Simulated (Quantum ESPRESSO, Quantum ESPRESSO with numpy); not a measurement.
Records of electronic-structure calculations.

```xyz
2
Lattice="0.000 2.406 2.406 2.406 0.000 2.406 2.406 2.406 0.000" Properties=species:S:1:pos:R:3 pbc="T T T" subject="CaO (Lime): polar coupling, polarons and model mobilities" method="DFT PBE, scalar-relativistic, plane waves, PseudoDojo norm-conserving pseudopotentials, table sr-pbe-0.4.1-standard" program="Quantum ESPRESSO 7.5 and Quantum ESPRESSO with numpy post-processing" settings_of_one_run="cutoff 84 Ry, 8×8×8 k-mesh, fixed occupations, acoustic sum rule “simple”, q direction (1, 0, 0)" notes="The continuum model cannot tell whether a carrier traps itself on a few atoms, as holes do in many halides and oxides. Two models stand side by side: the polaron model dresses the carrier and counts polar modes alone, while the relaxation-time model keeps the bare mass and adds acoustic and impurity scattering, so their mobilities need not agree. Hellwarth’s formula also reads low where kT is well under the phonon energy, by about 3kT/2ħω. These are closed-form models on parabolic, isotropic bands, good for trends. They leave out intervalley, optical deformation and piezoelectric scattering, so where polar coupling is weak the mobilities can be several times too high, for holes up to ten times. Semilocal functionals usually give gaps that are too small, and light masses that are too light along with them. Without spin–orbit coupling the valence top is threefold; the coupling would split off one band and change the heavy-hole masses." electron_polaron="α = 2.33, binding 163 meV, Hellwarth mobility (polar modes) 22 cm²/Vs at 300 K" hole_polaron="α = 3.67, binding 263 meV, Hellwarth mobility (polar modes) 3.88 cm²/Vs at 300 K" electron_mobility_model_300_k_1e17_cm_minus3="74 cm²/Vs" electron_hydrogenic_level="29.2 meV, effective-mass donor or acceptor, conductivity mass and static constant" electron_bohr_radius="15.1 Å" hole_hydrogenic_level="72.3 meV, effective-mass donor or acceptor, conductivity mass and static constant" hole_bohr_radius="6.1 Å" wannier_exciton_binding="389, 20.8 meV, with eps_inf and with eps_static"
Ca    0.000    0.000    0.000
O     2.406    2.406    2.406
```

Measured cost of this study's runs, whether or not they are used above (CaO, 2 atoms), on shared hosts:

| program | run | level | k-mesh | cutoff | dense mesh | hardware | runs | wall time |
| --- | --- | --- | --- | --- | --- | --- | --- | --- |
| Quantum ESPRESSO's pw.x | SCF | PBE | 6×6×6 to 8×8×8 | 45 Ry to 84 Ry | – | 4 MPI ranks of Arm Neoverse V1 | 12 | 3.1 to 6.5 s each |
| Quantum ESPRESSO's pw.x | states at fixed density | PBE | 20×20×20 to 24×24×24 | 45 Ry to 84 Ry | 20×20×20 to 24×24×24 | 4 MPI ranks of Arm Neoverse V1 | 5 | 8.1 to 45 s each |
| Quantum ESPRESSO's pw.x | bands at fixed density | PBE | – | 45 Ry to 84 Ry | – | 4 MPI ranks of Arm Neoverse V1 | 10 | 1.2 to 19 s each |
| Quantum ESPRESSO's ph.x | phonons by linear response | PBE | 8×8×8 | 84 Ry | – | 4 MPI ranks of Arm Neoverse V1 | 1 | 82 s |
| Quantum ESPRESSO's dynmat.x | zone-centre modes, IR and Raman | PBE | 8×8×8 | 84 Ry | – | 1 thread of Arm Neoverse V1 | 2 | 0.46 s each |
| Quantum ESPRESSO's pw.x | SCF | LDA | 6×6×6 to 8×8×8 | 84 Ry | – | 4 MPI ranks of Arm Neoverse V1 | 7 | 3 to 8.3 s each |
| Quantum ESPRESSO's pw.x | states at fixed density | LDA | 20×20×20 | 84 Ry | 20×20×20 | 4 MPI ranks of Arm Neoverse V1 | 1 | 29 s |
| Quantum ESPRESSO's pw.x | bands at fixed density | LDA | – | 84 Ry | – | 4 MPI ranks of Arm Neoverse V1 | 7 | 1.2 to 20 s each |
| Quantum ESPRESSO's pw.x | SCF | PBEsol | 6×6×6 to 8×8×8 | 84 Ry | – | 4 MPI ranks of Arm Neoverse V1 | 7 | 3.4 to 6.2 s each |
| Quantum ESPRESSO's pw.x | states at fixed density | PBEsol | 20×20×20 | 84 Ry | 20×20×20 | 4 MPI ranks of Arm Neoverse V1 | 1 | 28 s |
| Quantum ESPRESSO's pw.x | bands at fixed density | PBEsol | – | 84 Ry | – | 4 MPI ranks of Arm Neoverse V1 | 7 | 1.2 to 24 s each |
| Quantum ESPRESSO's pw.x | SCF | PBE, spin-orbit | 8×8×8 | 84 Ry | – | 4 MPI ranks of Arm Neoverse V1 | 1 | 24 s |
| Quantum ESPRESSO's pw.x | states at fixed density | PBE, spin-orbit | 18×18×18 | 84 Ry | 18×18×18 | 4 MPI ranks of Arm Neoverse V1 | 1 | 97 s |
| Quantum ESPRESSO's pw.x | bands at fixed density | PBE, spin-orbit | – | 84 Ry | – | 4 MPI ranks of Arm Neoverse V1 | 1 | 85 s |
| Quantum ESPRESSO's pw.x | cell relaxation | PBE | 8×8×8 | 84 Ry | – | 4 MPI ranks of Arm Neoverse V1 | 1 | 22 s |
| Quantum ESPRESSO's pw.x | SCF (altered settings) | PBE | 8×8×8 | 21 Ry | – | 4 MPI ranks of Arm Neoverse V1 | 1 | 1.1 s |
| Quantum ESPRESSO's pw.x | states at fixed density (altered settings) | PBE | 20×20×20 | 21 Ry | 20×20×20 | 4 MPI ranks of Arm Neoverse V1 | 1 | 3.1 s |
| Quantum ESPRESSO's pw.x | bands at fixed density (altered settings) | PBE | – | 21 Ry | – | 4 MPI ranks of Arm Neoverse V1 | 3 | 1.1 to 2.8 s each |

Each time is that of one step. Some steps read the files of earlier runs, which need not all be listed here.

[Launcher and loader lines and one remark on files are left out of these logs.]

[Logs are printed without paths, hosts, clocks, repeated set-up lines and the standing remarks that a program may print on its own settings, such as how far it seeks lower states.]

[Hosts, paths, dates, database ids (printed as entryN), source tags and the programs' standing remarks are cut or masked in the printed files.]
